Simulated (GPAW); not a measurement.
Computed results, one entry a study.

## A GW chain in GPAW: NaYS2 (R-3m)

The structure is trigonal, space group R-3m (No. 166). The conventional cell has a = 3.960 Å, b = 3.960 Å, c = 19.867 Å, α = 90.00°, β = 90.00°, γ = 120.00°. Nearest to Na lie 6 S at 2.91 Å. Nearest to Y lie 6 S at 2.74 Å. Nearest to S lie 3 Y at 2.74 Å and 3 Na at 2.91 Å. Farther neighbours and most contacts between anions are not listed.

```xyz
4
Lattice="1.9802 1.1433 6.6223 -1.9802 1.1433 6.6223 0.0000 -2.2865 6.6223" Properties=species:S:1:pos:R:3 pbc="T T T"
Na    0.0000    0.0000    0.0000
Y     0.0000    0.0000    9.9335
S     0.0000    0.0000    4.8197
S     0.0000    0.0000   15.0473
```

```
method               : DFT, LDA, plane waves, PAW (and 1 further level or step)
program              : GPAW 26.7.0
settings of one run  : cutoff 450 eV, GPAW PAW setups 1.2.1 data release, 4×4×4 k-mesh, nbands 82
cost                 : 3 runs, 2.9 min in all on 4 MPI ranks of Arm Neoverse V1, shared host (the runs of this entry)
notes                : The cell and positions come from the Crystallography Open Database and are kept as given unless a step says otherwise. Limits: no spin-orbit coupling. Bands and cutoff are finite, so the gap is not at the basis limit. The miss can reach some tenths of an eV and take either sign; the mesh is an error of its own.
LDA gap              : 2.11 eV, indirect
G0W0 gap on the mesh : 3.54 eV
GW settings          : 4×4×4 mesh, 72 bands, screening to 50 eV, Godby-Needs plasmon pole
known limits         : not at the basis limit; no spin-orbit coupling
```

G0W0 moves the gap on the mesh from 2.11 eV to 3.54 eV (+1.43 eV), with Z of 0.79 and 0.82 at the edges. Only 2 of the mesh's irreducible points were corrected, so a valley elsewhere could overtake.

[Paths, hosts, dates, memory and timing lines, banners, echoed tables and standing remarks are left out of the program output.]

[Logs are printed without paths, hosts, clocks, repeated set-up lines and the standing remarks that a program may print on its own settings, such as how far it seeks lower states.]

[Runs of the session that timed out or met a known fault of the program may be left out.]

[Hosts, paths, dates, database ids (printed as entryN), source tags and the programs' standing remarks are cut or masked in the printed files.]
